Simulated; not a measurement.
# BN (P6_3/mmc): converging the high-frequency dielectric constant, part 2 of 2

What does it take to converge ε∞ of BN (P6_3/mmc), and how much does the functional matter?

Linear response on several functionals, plane waves, PAW.

So far. Step 2 (Perturbation theory, PBE, 6×6×2): One over ε∞ averages 0.27, near the quarter of exact exchange in PBE0.

In doubt: masses and optical values from hybrid runs of this build are listed as unsure (step 14), which bears on optical spectra.

## (9) Sum over states, PBE, 6×6×2

This step: independent-particle optics on PBE, plane waves, PAW.

File input.yaml:

```yaml
crystal:
  lattice:
    - [2.50399, 0.0, 0.0]
    - [-1.251995, 2.1685189508, 0.0]
    - [0.0, 0.0, 6.6612]
  atoms:
    - { symbol: B, position: [0.3333333333, 0.6666666667, 0.25] }
    - { symbol: B, position: [0.6666666667, 0.3333333333, 0.75] }
    - { symbol: "N", position: [0.3333333333, 0.6666666667, 0.75] }
    - { symbol: "N", position: [0.6666666667, 0.3333333333, 0.25] }
kpoints:
  mp_grid: { grid: [6, 6, 2] }
hamiltonian:
  xc: pbe
scf:
  occupations: { method: fixed }
  n_extra_bands: 24
output:
  optics: { e_range: [0, 30], de: 0.1, sigma: 0.2 }
```

Launch:

```
> dft run input.yaml --threads 2 --pin off --max-ram 92160MiB --backend cuda --events-out ev --progress --plain --runs-dir out --devices 1 --max-vram 13GiB  # rebuilt from the run's record
```

Numbers of over 12 decimals in the logs are rounded to 6 here.

Log:

```text
[...]
GPUs: using 1 of 1 available (devices: 1).
[...]
GPU FFT provider: cuFFT
GPU libraries: cuBLAS 13.8.2, cuFFT 12.4.0, cuSOLVER 12.3.4
Crystal: 4 atoms, lattice volume = 36.170 Å³
Basis set: ecut = 420 eV, 713 PW (Γ)
Bands: 32, of which v1, the nominal top of the filled ones, is band 8 counted from 1 (7 counted from 0)
Symmetry: 24 space group operations
[...]
k-points: 14 of 72
[...]
GPU buffer pool allocated for 14580 grid points (all kernels)
[...]
SCF iter   1: F=—  HF=-1084.806006 eV  |F-HF|=—  |Δ(HF+E_count)|=         —  Δρ=1.45e-3  dr2=2.10e-4  ethr=1.77e-3  ⟨swp⟩=4.0  Hψ=1547  notcnv=0  defer=291
[...]
SCF iter   8: F=-1084.808141 eV  HF=-1084.808141 eV  |F-HF|=1.82e-12  |Δ(HF+E_count)|=  2.96e-11  Δρ=1.69e-7  dr2=3.79e-12  ethr=1.00e-12  ⟨swp⟩=7.1  Hψ=2571  notcnv=0
SCF 1 converged in 8 iterations: F = -1084.808141 eV  dr2 = 3.79e-12
[...]
Optics k sum: 0 of 14 k-points
Optics k sum: 1 of 14 k-points
[...]
Optics k sum: 14 of 14 k-points
[...]
SCF converged after 8 iterations
Free energy (F): -1084.808141 eV
[...]
Internal energy: -1084.808141 eV  (E = F + TS)
E sigma→0 (E₀):  -1084.808141 eV
Fermi energy:    4.712287 eV
[...]
--- Band table (eV; the first three rows and the last of 14) ---
  k-point 0: bands = [... 4 lower, 3.3842, 3.3842, 3.4189, 3.4189, 9.9565, 14.9926, 16.2902, 16.2902, ... 20 higher]
  k-point 1: bands = [... 4 lower, 3.4018, 3.4018, 3.4018, 3.4018, 12.3025, 12.3025, 16.3495, 16.3495, ... 20 higher]
  k-point 2: bands = [... 4 lower, 1.4094, 1.4475, 2.4891, 2.5366, 10.8560, 14.5104, 15.7186, 15.8540, ... 20 higher]
  k-point 13: bands = [... 4 lower, -2.4365, -2.4365, 4.7123, 4.7123, 9.3593, 9.3593, 16.7364, 16.7364, ... 20 higher]
```

The job ended after 9.1 s (1 × NVIDIA H100 80GB HBM3 (shared by 6 runs) with 2 threads of AMD EPYC 7R13 (Zen 3), shared host; peak memory 0.94 GiB).

This step gave:

| Property | Result |
| --- | --- |
| ε∞ without local fields (xx, yy, zz) | 4.835, 4.835, 3.006 |
| electrons in the f-sum (xx, yy, zz) | 13.33, 13.33, 12.25 |
| bands in the explicit sum (the static value is completed to all bands) | 32 |

The sum gives ε∞ = 4.83 and 3.01 without local fields.

The ε₂ has structure finer than the step of the table below, so its rows give means over 1 eV, whole bins alone (the curve runs from 0 to 30 eV). Peaks (eV: height): xx=yy 5.7: 13.6, 14.1: 9.34; zz 5.0: 1.30, 9.9: 7.71, 13.5: 5.95, 18.2: 1.68.

Independent particles, no local fields, Gaussian width 0.2 eV. ε₂ against photon energy; means over each step:

```tsv
photon energy (eV)	xx=yy	zz
3	0	0
4	0.0661	0.0160
5	6.48	1.05
6	9.63	0.805
7	3.02	0.453
8	1.44	0.328
9	0.842	0.753
10	0.595	6.27
11	0.665	4.19
12	0.701	2.37
13	4.41	3.63
14	8.36	4.18
15	5.09	1.23
16	3.38	0.719
17	2.74	0.603
18	2.13	1.23
19	1.61	1.20
20	1.30	1.12
21	1.07	0.808
22	0.798	0.479
23	0.672	0.731
24	0.534	0.735
25	0.441	0.620
26	0.399	0.847
27	0.296	0.961
28	0.290	0.889
29	0.190	0.573
```

## (10) Sum over states, PBE, 12×12×4

Changes to input.yaml since step 9:

```diff
@@ -11,3 +11,3 @@
 kpoints:
-  mp_grid: { grid: [6, 6, 2] }
+  mp_grid: { grid: [12, 12, 4] }
 hamiltonian:
```

Log:

```text
[...]
GPUs: using 1 of 1 available (devices: 1).
[...]
GPU FFT provider: cuFFT
GPU libraries: cuBLAS 13.8.2, cuFFT 12.4.0, cuSOLVER 12.3.4
Crystal: 4 atoms, lattice volume = 36.170 Å³
Basis set: ecut = 420 eV, 713 PW (Γ)
Bands: 32, of which v1, the nominal top of the filled ones, is band 8 counted from 1 (7 counted from 0)
Symmetry: 24 space group operations
[...]
k-points: 57 of 576
[...]
--- Band table (eV; the first three rows and the last of 57) ---
  k-point 0: bands = [... 4 lower, 3.3832, 3.3832, 3.4180, 3.4180, 9.9558, 14.9919, 16.2894, 16.2894, ... 20 higher]
  k-point 1: bands = [... 4 lower, 3.3886, 3.3886, 3.4135, 3.4135, 10.6485, 14.0937, 16.3068, 16.3068, ... 20 higher]
  k-point 2: bands = [... 4 lower, 3.4008, 3.4008, 3.4008, 3.4008, 12.3018, 12.3018, 16.3486, 16.3486, ... 20 higher]
  k-point 56: bands = [... 4 lower, -2.4373, -2.4373, 4.7118, 4.7118, 9.3589, 9.3589, 16.7361, 16.7361, ... 20 higher]
[key lines of the parts left out:]
SCF converged after 8 iterations
Free energy (F): -1084.809376 eV
Fermi energy:    4.711829 eV
```

Wall time 25 s (1 × NVIDIA H100 80GB HBM3 (shared by 6 runs) with 2 threads); peak memory 1.1 GiB.

This step gave:

```yaml
eps_infinity_without_local_fields_xx_yy_zz: 4.834, 4.834, 3.006
electrons_in_the_f_sum_xx_yy_zz: 13.33, 13.33, 12.24
bands_in_the_explicit_sum_the_static_value_is_completed_to_all_bands: 32
```

The sum gives ε∞ = 4.83 and 3.01 without local fields.

The ε₂ has structure finer than the step of the table below, so its rows give means over 1 eV, whole bins alone (the curve runs from 0 to 30 eV). Peaks (eV: height): xx=yy 5.7: 13.6, 14.1: 9.34; zz 5.0: 1.30, 9.9: 7.73, 13.5: 5.95, 18.2: 1.69.

Independent particles, no local fields, Gaussian width 0.2 eV. The ε₂ by photon energy; means over each step:

```tsv
photon energy (eV)	xx=yy	zz
3	0	0
4	0.0663	0.0161
5	6.48	1.05
6	9.63	0.806
7	3.01	0.453
8	1.44	0.327
9	0.841	0.748
10	0.594	6.28
11	0.665	4.18
12	0.699	2.37
13	4.41	3.63
14	8.36	4.18
15	5.09	1.23
16	3.38	0.717
17	2.74	0.602
18	2.13	1.23
19	1.61	1.20
20	1.30	1.12
21	1.06	0.807
22	0.798	0.478
23	0.672	0.731
24	0.534	0.735
25	0.440	0.620
26	0.399	0.848
27	0.296	0.961
28	0.290	0.890
29	0.189	0.573
```

## (11) Sum over states, PBE, 18×18×6

Changes to input.yaml since step 10:

```diff
@@ -11,3 +11,3 @@
 kpoints:
-  mp_grid: { grid: [12, 12, 4] }
+  mp_grid: { grid: [18, 18, 6] }
 hamiltonian:
```

Log:

```text
[...]
GPUs: using 1 of 1 available (devices: 1).
[...]
GPU FFT provider: cuFFT
GPU libraries: cuBLAS 13.8.2, cuFFT 12.4.0, cuSOLVER 12.3.4
Crystal: 4 atoms, lattice volume = 36.170 Å³
Basis set: ecut = 420 eV, 713 PW (Γ)
Bands: 32, of which v1, the nominal top of the filled ones, is band 8 counted from 1 (7 counted from 0)
Symmetry: 24 space group operations
[...]
k-points: 148 of 1944
[...]
--- Band table (eV; the first three rows and the last of 148) ---
  k-point 0: bands = [... 4 lower, 3.3832, 3.3832, 3.4179, 3.4179, 9.9558, 14.9919, 16.2893, 16.2893, ... 20 higher]
  k-point 1: bands = [... 4 lower, 3.3856, 3.3856, 3.4163, 3.4163, 10.2748, 14.5568, 16.2972, 16.2972, ... 20 higher]
  k-point 2: bands = [... 4 lower, 3.3924, 3.3924, 3.4098, 3.4098, 11.1310, 13.5369, 16.3191, 16.3191, ... 20 higher]
  k-point 147: bands = [... 4 lower, -2.4373, -2.4373, 4.7118, 4.7118, 9.3588, 9.3588, 16.7361, 16.7361, ... 20 higher]
[key lines of the parts left out:]
SCF converged after 8 iterations
Free energy (F): -1084.809438 eV
Fermi energy:    4.749589 eV
```

It took 21 s on 1 × NVIDIA H100 80GB HBM3 (shared by 6 runs) with 2 threads; peak memory 1.3 GiB; 36 s of CPU time.

Numbers from this step:

```yaml
eps_infinity_without_local_fields_xx_yy_zz: 4.834, 4.834, 3.006
electrons_in_the_f_sum_xx_yy_zz: 13.33, 13.33, 12.24
bands_in_the_explicit_sum_the_static_value_is_completed_to_all_bands: 32
```

The sum gives ε∞ = 4.83 and 3.01 without local fields.

## (12) A faulty input

Changes to input.yaml since step 11:

```diff
@@ -11,3 +11,3 @@
 kpoints:
-  mp_grid: { grid: [18, 18, 6] }
+  mp_grid: { grid: [2, 2, 2] }
 hamiltonian:
```

Log:

```text
[...]
GPUs: using 1 of 1 available (devices: 1).
[...]
GPU FFT provider: cuFFT
GPU libraries: cuBLAS 13.8.2, cuFFT 12.4.0, cuSOLVER 12.3.4
Crystal: 4 atoms, lattice volume = 36.170 Å³
Basis set: ecut = 420 eV, 713 PW (Γ)
Bands: 32, of which v1, the nominal top of the filled ones, is band 8 counted from 1 (7 counted from 0)
Symmetry: 24 space group operations
[...]
k-points: 4 of 8
[...]
GPU buffer pool allocated for 14580 grid points (all kernels)
[...]
SCF iter   1: F=—  HF=-1081.833555 eV  |F-HF|=—  |Δ(HF+E_count)|=         —  Δρ=2.73e-2  dr2=2.42e-1  ethr=1.77e-3  ⟨swp⟩=4.2  Hψ=429  notcnv=0  defer=83
[...]
SCF iter   8: F=-1081.767950 eV  HF=-1081.767950 eV  |F-HF|=4.55e-13  |Δ(HF+E_count)|=  3.91e-11  Δρ=5.13e-8  dr2=7.48e-13  ethr=1.00e-12  ⟨swp⟩=6.8  Hψ=772  notcnv=0
SCF 1 converged in 8 iterations: F = -1081.767950 eV  dr2 = 7.48e-13
[...]
Optics k sum: 0 of 4 k-points
Optics k sum: 1 of 4 k-points
[...]
Optics k sum: 4 of 4 k-points
[...]
SCF converged after 8 iterations
Free energy (F): -1081.767950 eV
[...]
Internal energy: -1081.767950 eV  (E = F + TS)
E sigma→0 (E₀):  -1081.767950 eV
Fermi energy:    4.652182 eV
[...]
--- Band table (eV) ---
  k-point 0: bands = [... 4 lower, 3.7866, 3.7866, 3.8235, 3.8235, 10.0593, 15.3398, 16.4570, 16.4570, ... 20 higher]
  k-point 1: bands = [... 4 lower, 3.8053, 3.8053, 3.8053, 3.8053, 12.4985, 12.4985, 16.5183, 16.5183, ... 20 higher]
  k-point 2: bands = [... 4 lower, 0.9121, 0.9782, 3.5777, 4.6522, 9.0759, 10.5123, 14.4178, 14.8631, ... 20 higher]
  k-point 3: bands = [... 4 lower, 0.9447, 0.9447, 4.1312, 4.1312, 9.5669, 9.5669, 14.8197, 14.8197, ... 20 higher]
```

Run time: 5.5 s. Hardware: 1 × NVIDIA H100 80GB HBM3 (shared by 6 runs) with 2 threads; peak memory 0.93 GiB.

The run ended normally, though the input holds a fault or crude settings.

The fault: optics on a mesh far too coarse. So few points give a rough density and misweigh the transitions near the gap.

## (13) A faulty input

This step: dielectric response by perturbation theory, PBE, plane waves, PAW.

input.yaml, the sections that differ from step 12:

```yaml
kpoints:
  mp_grid: { grid: [1, 1, 1] }
scf:
  occupations: { method: fixed }
dielectric:
  field_mesh: kpoints
# crystal, hamiltonian: as in step 12
# output: removed
```

Log:

```text
GPUs: using 1 of 1 available (devices: 1).
[...]
GPU FFT provider: cuFFT
GPU libraries: cuBLAS 13.8.2, cuFFT 12.4.0, cuSOLVER 12.3.4
Crystal: 4 atoms, lattice volume = 36.170 Å³
Basis set: ecut = 420 eV, 713 PW (Γ), exchange–correlation on 36×36×96 points (8 copies of the dense FFT grid, shifted against one another)
Bands: 12, of which v1, the nominal top of the filled ones, is band 8 counted from 1 (7 counted from 0)
Symmetry: 24 space group operations
k-points: 1
[...]
GPU buffer pool allocated for 15552 grid points (all kernels)
[...]
SCF iter   1: F=—  HF=-1072.629033 eV  |F-HF|=—  |Δ(HF+E_count)|=         —  Δρ=1.16e-1  dr2=1.53e0  ethr=1.77e-3  ⟨swp⟩=5.0  Hψ=61  notcnv=0  defer=1
[...]
SCF iter   8: F=-1072.360361 eV  HF=-1072.360361 eV  |F-HF|=2.96e-12  |Δ(HF+E_count)|=   1.99e-9  Δρ=2.35e-7  dr2=9.18e-12  ethr=1.00e-12  ⟨swp⟩=2.0  Hψ=52  notcnv=0
SCF 1 converged in 8 iterations: F = -1072.360361 eV  dr2 = 9.18e-12
[...]
DFPT response loops at Γ: preconditioner auto → none (the input reference at scf.mixing.eps_inf says where Resta's filter doesn't serve); β = 0.50; Broyden in place of MSR1
[...]
SCF converged after 8 iterations
Free energy (F): -1072.360361 eV
[...]
Internal energy: -1072.360361 eV  (E = F + TS)
E sigma→0 (E₀):  -1072.360361 eV
Fermi energy:    4.194240 eV
[...]
--- Band table (eV) ---
  k-point 0: bands = [... 4 lower, 4.1554, 4.1554, 4.1942, 4.1942, 9.9420, 15.2891, 16.8090, 16.8090]
[...]
ε∞ (high-frequency dielectric tensor):
        2.387044    -0.000000    -0.000000
       -0.000000     2.387044     0.000000
       -0.000000    -0.000000     2.548223
  Born effective charges Z* (e; rows j = field, columns β = displacement):
    site 0:
         2.63244   -0.00000    0.00000
         0.00000    2.63244    0.00000
        -0.00000    0.00000    0.25519
    site 1:
         2.63244   -0.00000    0.00000
         0.00000    2.63244    0.00000
[...]
site 2:
[...]
0.00000    0.00000   -0.25519
    site 3:
        -2.63244    0.00000   -0.00000
        -0.00000   -2.63244    0.00000
         0.00000   -0.00000   -0.25519
  Z* charge neutrality: 1.727e-6 e pre-enforcement
[...]
```

The job ended after 2.9 s (1 × NVIDIA H100 80GB HBM3 (shared by 6 runs) with 2 threads; peak memory 0.91 GiB).

The run ended normally, though the input holds a fault or crude settings.

The fault: perturbation theory at the zone centre alone. One point can't sample the zone of a small cell, so density and response are both far off.

## (14) Sum over states, HSE06, 9×9×4

The independent-particle spectrum shows where the oscillator strength lies, before excitons and local fields.

This step: independent-particle optics on HSE06, plane waves, PAW.

Changes to input.yaml since step 13:

```diff
@@ -11,8 +11,9 @@
 kpoints:
-  mp_grid: { grid: [1, 1, 1] }
+  mp_grid: { grid: [9, 9, 4] }
 hamiltonian:
-  xc: pbe
+  xc: hse06
 scf:
   occupations: { method: fixed }
-dielectric:
-  field_mesh: kpoints
+  n_extra_bands: 13
+output:
+  optics: { e_range: [0, 30], de: 0.1, sigma: 0.2 }
```

Log:

```text
[...]
GPUs: using 1 of 1 available (devices: 1).
[...]
davidson cushion auto → on  (no smearing: the cushion is to keep the highest requested band from converging to the state above it; pin scf.eigensolver.cushion to override)
[...]
GPU FFT provider: cuFFT
GPU libraries: cuBLAS 13.8.2, cuFFT 12.4.0, cuSOLVER 12.3.4
Crystal: 4 atoms, lattice volume = 36.170 Å³
Basis set: ecut = 420 eV, 713 PW (Γ)
[...]
Fermi energy:    3.898146 eV
[...]
--- Band table (eV; the first three rows and the last of 36) ---
  k-point 0: bands = [... 4 lower, 2.3206, 2.3206, 2.3597, 2.3597, 10.3127, 15.8956, 17.2187, 17.2187, ... 9 higher]
  k-point 1: bands = [... 4 lower, 2.3265, 2.3265, 2.3543, 2.3543, 11.0539, 14.8422, 17.2384, 17.2384, ... 9 higher]
  k-point 2: bands = [... 4 lower, 2.3403, 2.3403, 2.3403, 2.3403, 12.8463, 12.8463, 17.2860, 17.2860, ... 9 higher]
  k-point 35: bands = [... 4 lower, -4.0540, -4.0540, 3.8981, 3.8981, 9.9548, 9.9548, 17.2070, 17.2070, ... 9 higher]
[key lines of the parts left out:]
Free energy (F): -1085.040030 eV
```

Elapsed: 18 s, on 1 × NVIDIA H100 80GB HBM3 (shared by 6 runs) with 2 threads; peak memory 1.5 GiB; 18 s of CPU time.

Numbers from this step:

| Quantity | Value |
| --- | --- |
| ε∞ without local fields (xx, yy, zz) | 3.918, 3.918, 2.567 |
| electrons in the f-sum (xx, yy, zz) | 13.46, 13.46, 9.715 |
| bands in the explicit sum (the static value is completed to all bands) | 21 |

The sum gives ε∞ = 3.92 and 2.57 without local fields.

## (15) The values together

Times are wall times on 1 × NVIDIA H100 80GB HBM3 (shared by 6 runs) with 2 threads of AMD EPYC 7R13 (Zen 3), shared host, good to a factor of about two.

```tsv
run	ε∞, low	middle	high	mean	time
perturbation theory, PBE, 6×6×2	2.66	4.64	4.64	3.98	5.2 s
perturbation theory, PBE, 12×12×4	2.68	4.73	4.73	4.05	9.3 s
perturbation theory, PBE, 18×18×6	2.68	4.74	4.74	4.05	49 s
perturbation theory, LDA, 9×9×4 (response on 400 points)	2.74	4.83	4.83	4.13	24 s
perturbation theory, r2SCAN, 9×9×4 (response on 400 points)	2.63	4.40	4.40	3.81	52 s
perturbation theory, PBEsol, 9×9×4 (response on 400 points)	2.73	4.80	4.80	4.11	24 s
perturbation theory, PBE, 9×9×4 (response on 400 points)	2.68	4.74	4.74	4.05	27 s
sum over states, PBE, 6×6×2	3.01	4.83	4.83	4.23	9.1 s
sum over states, PBE, 12×12×4	3.01	4.83	4.83	4.22	25 s
sum over states, PBE, 18×18×6	3.01	4.83	4.83	4.22	21 s
sum over states, PBE, 2×2×2 (optics on a mesh far too coarse)	3.14	5.18	5.18	4.50	5.5 s
perturbation theory, PBE, 1×1×1 (perturbation theory at the zone centre alone)	2.39	2.39	2.55	2.44	2.9 s
sum over states, HSE06, 9×9×4	2.57	3.92	3.92	3.47	18 s
```

## (16) Outcome

| Item | Value |
| --- | --- |
| perturbation theory, PBE, 18×18×6 | 2.68, 4.74, 4.74 |
| sum over states, PBE, 18×18×6 | 3.01, 4.83, 4.83 |
| perturbation theory, LDA, 9×9×4 (response on 400 points) | 2.74, 4.83, 4.83 |
| perturbation theory, r2SCAN, 9×9×4 (response on 400 points) | 2.63, 4.40, 4.40 |
| perturbation theory, PBEsol, 9×9×4 (response on 400 points) | 2.73, 4.80, 4.80 |
| perturbation theory, PBE, 9×9×4 (response on 400 points) | 2.68, 4.74, 4.74 |
| sum over states, HSE06, 9×9×4 | 2.57, 3.92, 3.92 |

In words: By perturbation theory the mean goes from 3.98 on 6×6×2 to 4.05 on 18×18×6; the last step moves it by 0.1 %. By sum over states the mean goes from 4.23 on 6×6×2 to 4.22 on 18×18×6; the last step moves it by 0.0 %. The program integrates within each cell of the mesh, so this is no plain sum over the typed points. On 9×9×4 the functionals give 4.13 (LDA), 3.81 (r2SCAN), 4.11 (PBEsol) and 4.05 (PBE). The sum over HSE06 states gives 3.47; its wider gap lowers the response. Measured: 4.95 (in-plane, perpendicular to c, high-frequency, quoted 2022) and 2.86 (out-of-plane, parallel to c, high-frequency, quoted 2022). Faulty inputs that left ε∞ within 3 % of the sound run are not shown: four empty bands in the optics and cutoff far too low. Perturbation theory holds local fields and the xc kernel, the sum over states neither; ions are clamped in both.

[Paths, hosts, dates, memory and timing lines, banners, echoed tables and standing remarks are left out of the program output.]

[Logs are printed without paths, hosts, clocks, repeated set-up lines and the standing remarks that a program may print on its own settings, such as how far it seeks lower states.]

[Runs of the session that timed out or met a known fault of the program may be left out.]

[Cells called generated may have been cut or substituted from an entry of the Crystallography Open Database or the Materials Project.]

[Hosts, paths, dates, database ids (printed as entryN), source tags and the programs' standing remarks are cut or masked in the printed files.]
